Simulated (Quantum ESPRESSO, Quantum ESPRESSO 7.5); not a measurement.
**Work-function anisotropy of Pd**

Aim: the work function of the low-index faces of Pd, their order, and how far the functional matters.

Main program and level: Quantum ESPRESSO 7.5; plane-wave DFT, PBE, PseudoDojo norm-conserving pseudopotentials (geometry by pw.x at PBE, GBRV ultrasoft).

**What experiment says.**

For Pd (clean single-crystal faces), “Anisotropic work function of elemental crystals” (2019, arxiv:1902.07811) quotes earlier work: work function of (111) (clean (111) face) 5.67 eV; work function of (100) (clean (100) face) 5.48 eV; work function of (110) (clean (110) face) 5.07 eV.

Most raw output is cut from this account.

In doubt: a PseudoDojo file used here is known to give poor structures and forces (steps 3, 4, 5, 8, 9, 10, 13), which bears on pressures, cells, forces and phonons.

## 1. The structure

The cell holds 5 atoms: 5 Pd. Cell: a = 2.751 Å, b = 2.751 Å, c = 24.984 Å, α = 90.0°, β = 90.0°, γ = 60.0°. It derives from Pd. Vacuum lies along c.

## 2. Relaxing the ions of (111), PBE

BFGS moves the free atoms until their forces fall under forc_conv_thr; those flagged 0 0 0 are held.

File 111.relax.in:

```
&control
  prefix = '111.relax'
  outdir = './out'
  pseudo_dir = './pseudo'
  nstep = 40
  forc_conv_thr = 0.001
  calculation = 'relax'
/
&system
  ibrav = 0
  nat = 5
  ntyp = 1
  ecutwfc = 40
  ecutrho = 200
  occupations = 'smearing'
  smearing = 'mv'
  degauss = 0.02
/
&electrons
  conv_thr = 1e-07
  mixing_beta = 0.4
  electron_maxstep = 120
  mixing_mode = 'local-TF'
/
&ions
/
ATOMIC_SPECIES
  Pd  106.4200  pd_pbe_v1.4.uspp.F.UPF
CELL_PARAMETERS angstrom
  2.75064537881567 0.00000000000000 0.00000000000000
  1.37532268940783 2.38212877485664 0.00000000000000
  0.00000000000000 0.00000000000000 24.98357018859058
ATOMIC_POSITIONS crystal
  Pd  0.666666666700 0.666666666700 0.320210439886
  Pd  0.000000000000 0.000000000000 0.410105219943
  Pd  0.333333333300 0.333333333300 0.500000000000 0 0 0
  Pd  0.666666666700 0.666666666700 0.589894780057
  Pd  0.000000000000 0.000000000000 0.679789560114
K_POINTS automatic
  12 12 1 0 0 0
```

On the command line:

```
> OMP_NUM_THREADS=1 mpirun -n 4 pw.x -nk 4 -in 111.relax.in > 111.relax.out
```

Elapsed: 3.8 min, on 4 MPI ranks of Arm Neoverse V2, shared host; peak memory 0.51 GiB; 15 min of CPU time.

Step by step:

```tsv
step	energy less that of the first step (eV)	largest force (eV/Å)
1	0.0000	0.3432
2	-0.0047	0.2923
3	-0.0088	0.2418
4	-0.0137	0.1774
5	-0.0191	0.1553
6	-0.0242	0.2147
7	-0.0273	0.2192
8	-0.0303	0.1725
9	-0.0326	0.0812
10	-0.0334	0.0173
```

The atoms that moved most (Å):

```tsv
atom	dx	dy	dz	length
Pd1	0.000	0.000	-0.119	0.119
Pd5	0.000	0.000	0.119	0.119
Pd4	0.000	0.000	0.052	0.052
Pd2	0.000	0.000	-0.052	0.052
```

The relaxation lowers the energy by 7 meV an atom. On the free atoms the largest force ends at 0.017 eV/Å.

This step gave:

* free energy: -13516.2972 eV
* Fermi energy: 5.531 eV

## 3. SCF with pw.x of (111), PBE

Both faces of the slab are alike, so a plain periodic cell serves and symmetry is kept.

Level of this step: plane-wave DFT, PBE, PseudoDojo norm-conserving pseudopotentials (Quantum ESPRESSO 7.5).

File 111.pbe.in:

```
&control
  prefix = '111.pbe'
  outdir = './out'
  pseudo_dir = './pseudo'
  calculation = 'scf'
  tprnfor = .true.
/
&system
  ibrav = 0
  nat = 5
  ntyp = 1
  ecutwfc = 74
  ecutrho = 296
  occupations = 'smearing'
  smearing = 'mv'
  degauss = 0.02
/
&electrons
  conv_thr = 1e-07
  mixing_beta = 0.4
  electron_maxstep = 120
  mixing_mode = 'local-TF'
/
ATOMIC_SPECIES
  Pd  106.4200  Pd.dojo-sr-pbe-0.4.1-standard.upf
CELL_PARAMETERS angstrom
  2.75064537881567 0.00000000000000 0.00000000000000
  1.37532268940783 2.38212877485664 0.00000000000000
  0.00000000000000 0.00000000000000 24.98357018859058
ATOMIC_POSITIONS crystal
  Pd  0.666666666700 0.666666666700 0.315451910900
  Pd  0.000000000000 0.000000000000 0.408029045300
  Pd  0.333333333300 0.333333333300 0.500000000000
  Pd  0.666666666700 0.666666666700 0.591970954700
  Pd  0.000000000000 0.000000000000 0.684548089100
K_POINTS automatic
  12 12 1 0 0 0
```

On the command line:

```
> OMP_NUM_THREADS=1 mpirun -n 4 pw.x -nk 4 -in 111.pbe.in > 111.pbe.out
```

Run time: 71 s. Hardware: 4 MPI ranks; peak memory 0.78 GiB.

Read from the output:

| Item | Value |
| --- | --- |
| free energy | -18433.2329 eV |
| Fermi energy | 6.016 eV |

## 4. Electrostatic potential of (111)

plot_num = 11 writes the bare and Hartree potential. It leaves out exchange and correlation, which fade slowly, so it flattens close to the surface.

File 111.pbe.pot.in:

```
&inputpp
  prefix = '111.pbe'
  outdir = './out'
  filplot = '111.pbe.pot.dat'
  plot_num = 11
/
```

On the command line:

```
> OMP_NUM_THREADS=1 mpirun -n 4 pp.x -in 111.pbe.pot.in > 111.pbe.pot.out
```

It took 0.7 s on 4 MPI ranks; peak memory 0.09 GiB; 2.5 s of CPU time.

This step gave:

```
work function of the upper face                                       : 5.269 eV
slope of the potential above                                          : 2.46e-4 eV/Å
upper vacuum line continued to the top atoms, over the Fermi level    : 5.268 eV
work function of the lower face                                       : 5.269 eV
slope of the potential below                                          : -1.72e-4 eV/Å
lower vacuum line continued to the bottom atoms, over the Fermi level : 5.268 eV
```

The potential energy, planar mean oscillates, so the rows of the table below give means over windows of 2.31 Å about each position, cut where the curve ends. Its maxima inside the range that stand out by 2 % of the span (Å: eV): 9.1: 1.34, 11.4: 1.03, 13.6: 1.03, 15.9: 1.34. Its minima: 7.9: -32.6, 10.2: -32.7, 12.5: -32.7, 14.8: -32.7, 17.1: -32.6.

Electrostatic potential energy of an electron; zero at the Fermi level. Table of potential energy, planar mean by z; means over each step:

```tsv
z (Å)	potential energy, planar mean (eV)
1.16	5.27
3.46	5.27
5.77	4.61
8.08	-11.9
10.39	-12.2
12.70	-12.2
15.01	-12.1
17.32	-11.6
19.63	5.07
21.94	5.27
24.25	5.27
```

## 5. Ground state of (111), PBEsol

The same atoms under a second functional.

Level of this step: plane-wave DFT, PBEsol, PseudoDojo norm-conserving pseudopotentials (Quantum ESPRESSO 7.5).

111.pbesol.in, as its differences from the input of step 3:

```diff
@@ -1,3 +1,3 @@
 &control
-  prefix = '111.pbe'
+  prefix = '111.pbesol'
   outdir = './out'
@@ -24,3 +24,3 @@
 ATOMIC_SPECIES
-  Pd  106.4200  Pd.dojo-sr-pbe-0.4.1-standard.upf
+  Pd  106.4200  Pd.dojo-sr-pbesol-0.4.1-standard.upf
 CELL_PARAMETERS angstrom
```

On the command line:

```
> OMP_NUM_THREADS=1 mpirun -n 4 pw.x -nk 4 -in 111.pbesol.in > 111.pbesol.out
```

Wall time 71 s (4 MPI ranks); peak memory 0.78 GiB.

Read from the output:

* free energy: -18347.5474 eV
* Fermi energy: 5.872 eV

## 6. Potential by pp.x of (111)

File 111.pbesol.pot.in:

```
&inputpp
  prefix = '111.pbesol'
  outdir = './out'
  filplot = '111.pbesol.pot.dat'
  plot_num = 11
/
```

On the command line:

```
> OMP_NUM_THREADS=1 mpirun -n 4 pp.x -in 111.pbesol.pot.in > 111.pbesol.pot.out
```

The job ended after 0.7 s (4 MPI ranks; peak memory 0.11 GiB).

This step gave:

```
work function of the upper face                                       : 5.404 eV
slope of the potential above                                          : 2.19e-4 eV/Å
upper vacuum line continued to the top atoms, over the Fermi level    : 5.403 eV
work function of the lower face                                       : 5.404 eV
slope of the potential below                                          : -1.53e-4 eV/Å
lower vacuum line continued to the bottom atoms, over the Fermi level : 5.403 eV
```

On (111) the work function under PBEsol lies +0.13 eV from PBE's.

## 7. Relaxation with pw.x of (100), PBE

Level of this step: plane-wave DFT, PBE, GBRV ultrasoft pseudopotentials (Quantum ESPRESSO 7.5).

File 100.relax.in:

```
&control
  prefix = '100.relax'
  outdir = './out'
  pseudo_dir = './pseudo'
  nstep = 40
  forc_conv_thr = 0.001
  calculation = 'relax'
/
&system
  ibrav = 0
  nat = 5
  ntyp = 1
  ecutwfc = 40
  ecutrho = 200
  occupations = 'smearing'
  smearing = 'mv'
  degauss = 0.02
/
&electrons
  conv_thr = 1e-07
  mixing_beta = 0.4
  electron_maxstep = 120
  mixing_mode = 'local-TF'
/
&ions
/
ATOMIC_SPECIES
  Pd  106.4200  pd_pbe_v1.4.uspp.F.UPF
CELL_PARAMETERS angstrom
  2.75064537881567 0.00000000000000 0.00000000000000
  0.00000000000000 2.75064537881567 0.00000000000000
  0.00000000000000 0.00000000000000 23.78000000000000
ATOMIC_POSITIONS crystal
  Pd  0.000000000000 0.000000000000 0.336417157275
  Pd  0.500000000000 0.500000000000 0.418208578638
  Pd  0.000000000000 0.000000000000 0.500000000000 0 0 0
  Pd  0.500000000000 0.500000000000 0.581791421362
  Pd  0.000000000000 0.000000000000 0.663582842725
K_POINTS automatic
  12 12 1 0 0 0
```

On the command line:

```
> OMP_NUM_THREADS=1 mpirun -n 4 pw.x -nk 4 -in 100.relax.in > 100.relax.out
```

Run time: 4.8 min. Hardware: 4 MPI ranks; peak memory 0.58 GiB.

Relaxation path:

```tsv
step	energy less that of the first step (eV)	largest force (eV/Å)
1	0.0000	0.2246
2	-0.0025	0.2119
3	-0.0051	0.1972
4	-0.0089	0.1770
5	-0.0140	0.1485
6	-0.0202	0.1086
7	-0.0267	0.0625
8	-0.0296	0.0273
9	-0.0297	0.0191
```

The atoms that moved most (Å):

```tsv
atom	dx	dy	dz	length
Pd1	0.000	0.000	-0.105	0.105
Pd5	0.000	0.000	0.105	0.105
Pd2	0.000	0.000	-0.062	0.062
Pd4	0.000	0.000	0.062	0.062
```

Final coordinates:

```cif
data_structure
_symmetry_space_group_name_H-M 'P 1'
_symmetry_Int_Tables_number 1
_cell_length_a 2.7506
_cell_length_b 2.7506
_cell_length_c 23.7800
_cell_angle_alpha 90.000
_cell_angle_beta 90.000
_cell_angle_gamma 90.000
_cell_volume 179.92
loop_
_atom_site_label
_atom_site_type_symbol
_atom_site_fract_x
_atom_site_fract_y
_atom_site_fract_z
_atom_site_occupancy
Pd1 Pd 0.00000 0.00000 0.33202 1
Pd2 Pd 0.50000 0.50000 0.41559 1
Pd3 Pd 0.00000 0.00000 0.50000 1
Pd4 Pd 0.50000 0.50000 0.58441 1
Pd5 Pd 0.00000 0.00000 0.66798 1
```

The relaxation lowers the energy by 6 meV an atom. On the free atoms the largest force ends at 0.019 eV/Å.

Read from the output:

- free energy: -13515.9401 eV
- Fermi energy: 4.648 eV

## 8. SCF with pw.x of (100), PBE

Level of this step: plane-wave DFT, PBE, PseudoDojo norm-conserving pseudopotentials (Quantum ESPRESSO 7.5).

File 100.pbe.in:

```
&control
  prefix = '100.pbe'
  outdir = './out'
  pseudo_dir = './pseudo'
  calculation = 'scf'
  tprnfor = .true.
/
&system
  ibrav = 0
  nat = 5
  ntyp = 1
  ecutwfc = 74
  ecutrho = 296
  occupations = 'smearing'
  smearing = 'mv'
  degauss = 0.02
/
&electrons
  conv_thr = 1e-07
  mixing_beta = 0.4
  electron_maxstep = 120
  mixing_mode = 'local-TF'
/
ATOMIC_SPECIES
  Pd  106.4200  Pd.dojo-sr-pbe-0.4.1-standard.upf
CELL_PARAMETERS angstrom
  2.75064537881567 0.00000000000000 0.00000000000000
  0.00000000000000 2.75064537881567 0.00000000000000
  0.00000000000000 0.00000000000000 23.78000000000000
ATOMIC_POSITIONS crystal
  Pd  0.000000000000 0.000000000000 0.332019495800
  Pd  0.500000000000 0.500000000000 0.415589851900
  Pd  0.000000000000 0.000000000000 0.500000000000
  Pd  0.500000000000 0.500000000000 0.584410148100
  Pd  0.000000000000 0.000000000000 0.667980504200
K_POINTS automatic
  12 12 1 0 0 0
```

On the command line:

```
> OMP_NUM_THREADS=1 mpirun -n 4 pw.x -nk 4 -in 100.pbe.in > 100.pbe.out
```

Run time: 88 s. Hardware: 4 MPI ranks; peak memory 0.92 GiB; 5.9 min of CPU time.

Numbers from this step:

```
free energy  : -18432.8648 eV
Fermi energy : 5.089 eV
```

## 9. Electrostatic potential of (100)

File 100.pbe.pot.in:

```
&inputpp
  prefix = '100.pbe'
  outdir = './out'
  filplot = '100.pbe.pot.dat'
  plot_num = 11
/
```

On the command line:

```
> OMP_NUM_THREADS=1 mpirun -n 4 pp.x -in 100.pbe.pot.in > 100.pbe.pot.out
```

It took 0.69 s on 4 MPI ranks; peak memory 0.12 GiB.

Read from the output:

```
work function of the upper face                                       : 5.123 eV
slope of the potential above                                          : 2.41e-4 eV/Å
upper vacuum line continued to the top atoms, over the Fermi level    : 5.121 eV
work function of the lower face                                       : 5.123 eV
slope of the potential below                                          : -1.66e-4 eV/Å
lower vacuum line continued to the bottom atoms, over the Fermi level : 5.122 eV
```

Electrostatic potential energy of an electron; zero at the Fermi level. The potential energy, planar mean by z:

```tsv
z (Å)	potential energy, planar mean (eV)
0.0	5.12
0.5	5.12
1.0	5.12
1.5	5.12
2.0	5.12
2.5	5.12
3.0	5.12
3.5	5.12
4.0	5.12
4.5	5.12
5.0	5.10
5.5	5.05
6.0	4.84
6.5	4.03
7.0	0.704
7.5	-14.6
8.0	-26.3
8.5	-5.99
9.0	-1.08
9.5	-15.5
10.0	-26.1
10.5	-5.88
11.0	-1.11
11.5	-15.3
12.0	-26.4
12.5	-6.14
13.0	-1.04
13.5	-14.9
14.0	-26.4
14.5	-6.29
15.0	-0.980
15.5	-15.2
16.0	-26.0
16.5	-5.26
17.0	2.77
17.5	4.53
18.0	4.96
18.5	5.08
19.0	5.11
19.5	5.12
20.0	5.12
20.5	5.12
21.0	5.12
21.5	5.12
22.0	5.12
22.5	5.12
23.0	5.12
23.5	5.12
```

## 10. Self-consistent run of (100), PBEsol

Level of this step: plane-wave DFT, PBEsol, PseudoDojo norm-conserving pseudopotentials (Quantum ESPRESSO 7.5).

100.pbesol.in, as its differences from the input of step 8:

```diff
@@ -1,3 +1,3 @@
 &control
-  prefix = '100.pbe'
+  prefix = '100.pbesol'
   outdir = './out'
@@ -24,3 +24,3 @@
 ATOMIC_SPECIES
-  Pd  106.4200  Pd.dojo-sr-pbe-0.4.1-standard.upf
+  Pd  106.4200  Pd.dojo-sr-pbesol-0.4.1-standard.upf
 CELL_PARAMETERS angstrom
```

On the command line:

```
> OMP_NUM_THREADS=1 mpirun -n 4 pw.x -nk 4 -in 100.pbesol.in > 100.pbesol.out
```

The job ended after 99 s (4 MPI ranks; peak memory 0.92 GiB).

Numbers from this step:

```
free energy  : -18347.0791 eV
Fermi energy : 4.950 eV
```

## 11. Electrostatic potential of (100)

File 100.pbesol.pot.in:

```
&inputpp
  prefix = '100.pbesol'
  outdir = './out'
  filplot = '100.pbesol.pot.dat'
  plot_num = 11
/
```

On the command line:

```
> OMP_NUM_THREADS=1 mpirun -n 4 pp.x -in 100.pbesol.pot.in > 100.pbesol.pot.out
```

Wall time 0.71 s (4 MPI ranks); peak memory 0.12 GiB.

Read from the output:

- work function of the upper face: 5.246 eV
- slope of the potential above: 2.14e-4 eV/Å
- upper vacuum line continued to the top atoms, over the Fermi level: 5.245 eV
- work function of the lower face: 5.246 eV
- slope of the potential below: -1.47e-4 eV/Å
- lower vacuum line continued to the bottom atoms, over the Fermi level: 5.246 eV

On (100) the work function under PBEsol lies +0.12 eV from PBE's.

## 12. Relaxing the ions of (110), PBE

Level of this step: plane-wave DFT, PBE, GBRV ultrasoft pseudopotentials (Quantum ESPRESSO 7.5).

System of this step: Pd(110), 7 layers. The cell holds 7 atoms: 7 Pd. Its edges and angles: a = 3.890 Å, b = 2.751 Å, c = 24.252 Å, α = 90.0°, β = 90.0°, γ = 90.0°. It derives from Pd. Vacuum lies along c.

File 110.relax.in:

```
&control
  prefix = '110.relax'
  outdir = './out'
  pseudo_dir = './pseudo'
  nstep = 40
  forc_conv_thr = 0.001
  calculation = 'relax'
/
&system
  ibrav = 0
  nat = 7
  ntyp = 1
  ecutwfc = 40
  ecutrho = 200
  occupations = 'smearing'
  smearing = 'mv'
  degauss = 0.02
/
&electrons
  conv_thr = 1e-07
  mixing_beta = 0.4
  electron_maxstep = 120
  mixing_mode = 'local-TF'
/
&ions
/
ATOMIC_SPECIES
  Pd  106.4200  pd_pbe_v1.4.uspp.F.UPF
CELL_PARAMETERS angstrom
  3.89000000000000 0.00000000000000 0.00000000000000
  0.00000000000000 2.75064537881567 0.00000000000000
  0.00000000000000 0.00000000000000 24.25193613644701
ATOMIC_POSITIONS crystal
  Pd  0.000000000000 0.000000000000 0.329870570126
  Pd  0.500000000000 0.500000000000 0.386580380084
  Pd  0.000000000000 0.000000000000 0.443290190042 0 0 0
  Pd  0.500000000000 0.500000000000 0.500000000000 0 0 0
  Pd  0.000000000000 0.000000000000 0.556709809958 0 0 0
  Pd  0.500000000000 0.500000000000 0.613419619916
  Pd  0.000000000000 0.000000000000 0.670129429874
K_POINTS automatic
  8 12 1 0 0 0
```

On the command line:

```
> OMP_NUM_THREADS=1 mpirun -n 4 pw.x -nk 4 -in 110.relax.in > 110.relax.out
```

Elapsed: 14 min, on 4 MPI ranks; peak memory 0.97 GiB.

Step by step:

```tsv
step	energy less that of the first step (eV)	largest force (eV/Å)
1	0.0000	0.5838
2	-0.0132	0.4938
3	-0.0250	0.3943
4	-0.0378	0.2541
5	-0.0471	0.0908
6	-0.0481	0.0992
7	-0.0487	0.0905
8	-0.0494	0.0702
9	-0.0502	0.0343
10	-0.0504	0.0106
```

The atoms that moved most (Å):

```tsv
atom	dx	dy	dz	length
Pd2	0.000	0.000	-0.095	0.095
Pd6	0.000	0.000	0.095	0.095
Pd1	0.000	0.000	-0.022	0.022
Pd7	0.000	0.000	0.022	0.022
```

The relaxation lowers the energy by 7 meV an atom. On the free atoms the largest force ends at 0.011 eV/Å.

Numbers from this step:

* free energy: -18922.1537 eV
* Fermi energy: 4.488 eV

## 13. Self-consistent run of (110), PBE

Level of this step: plane-wave DFT, PBE, PseudoDojo norm-conserving pseudopotentials (Quantum ESPRESSO 7.5).

File 110.pbe.in:

```
&control
  prefix = '110.pbe'
  outdir = './out'
  pseudo_dir = './pseudo'
  calculation = 'scf'
  tprnfor = .true.
/
&system
  ibrav = 0
  nat = 7
  ntyp = 1
  ecutwfc = 74
  ecutrho = 296
  occupations = 'smearing'
  smearing = 'mv'
  degauss = 0.02
/
&electrons
  conv_thr = 1e-07
  mixing_beta = 0.4
  electron_maxstep = 120
  mixing_mode = 'local-TF'
/
ATOMIC_SPECIES
  Pd  106.4200  Pd.dojo-sr-pbe-0.4.1-standard.upf
CELL_PARAMETERS angstrom
  3.89000000000000 0.00000000000000 0.00000000000000
  0.00000000000000 2.75064537881567 0.00000000000000
  0.00000000000000 0.00000000000000 24.25193613644701
ATOMIC_POSITIONS crystal
  Pd  0.000000000000 0.000000000000 0.328971563900
  Pd  0.500000000000 0.500000000000 0.382678348600
  Pd  0.000000000000 0.000000000000 0.443290190000
  Pd  0.500000000000 0.500000000000 0.500000000000
  Pd  0.000000000000 0.000000000000 0.556709810000
  Pd  0.500000000000 0.500000000000 0.617321651400
  Pd  0.000000000000 0.000000000000 0.671028436100
K_POINTS automatic
  8 12 1 0 0 0
```

On the command line:

```
> OMP_NUM_THREADS=1 mpirun -n 4 pw.x -nk 4 -in 110.pbe.in > 110.pbe.out
```

It took 4.7 min on 4 MPI ranks; peak memory 1.8 GiB.

This step gave:

```
free energy  : -25805.8578 eV
Fermi energy : 4.916 eV
```

[end of part 1 of 2]

[Logs are printed without paths, hosts, clocks, repeated set-up lines and the standing remarks that a program may print on its own settings, such as how far it seeks lower states.]

[Hosts, paths, dates, database ids (printed as entryN), source tags and the programs' standing remarks are cut or masked in the printed files.]

[Maps of the electrostatic potential energy from the unnamed code leave out the sawtooth potential of an applied field or a dipole correction, so their vacuum need not be flat; planar profiles and work functions include it.]
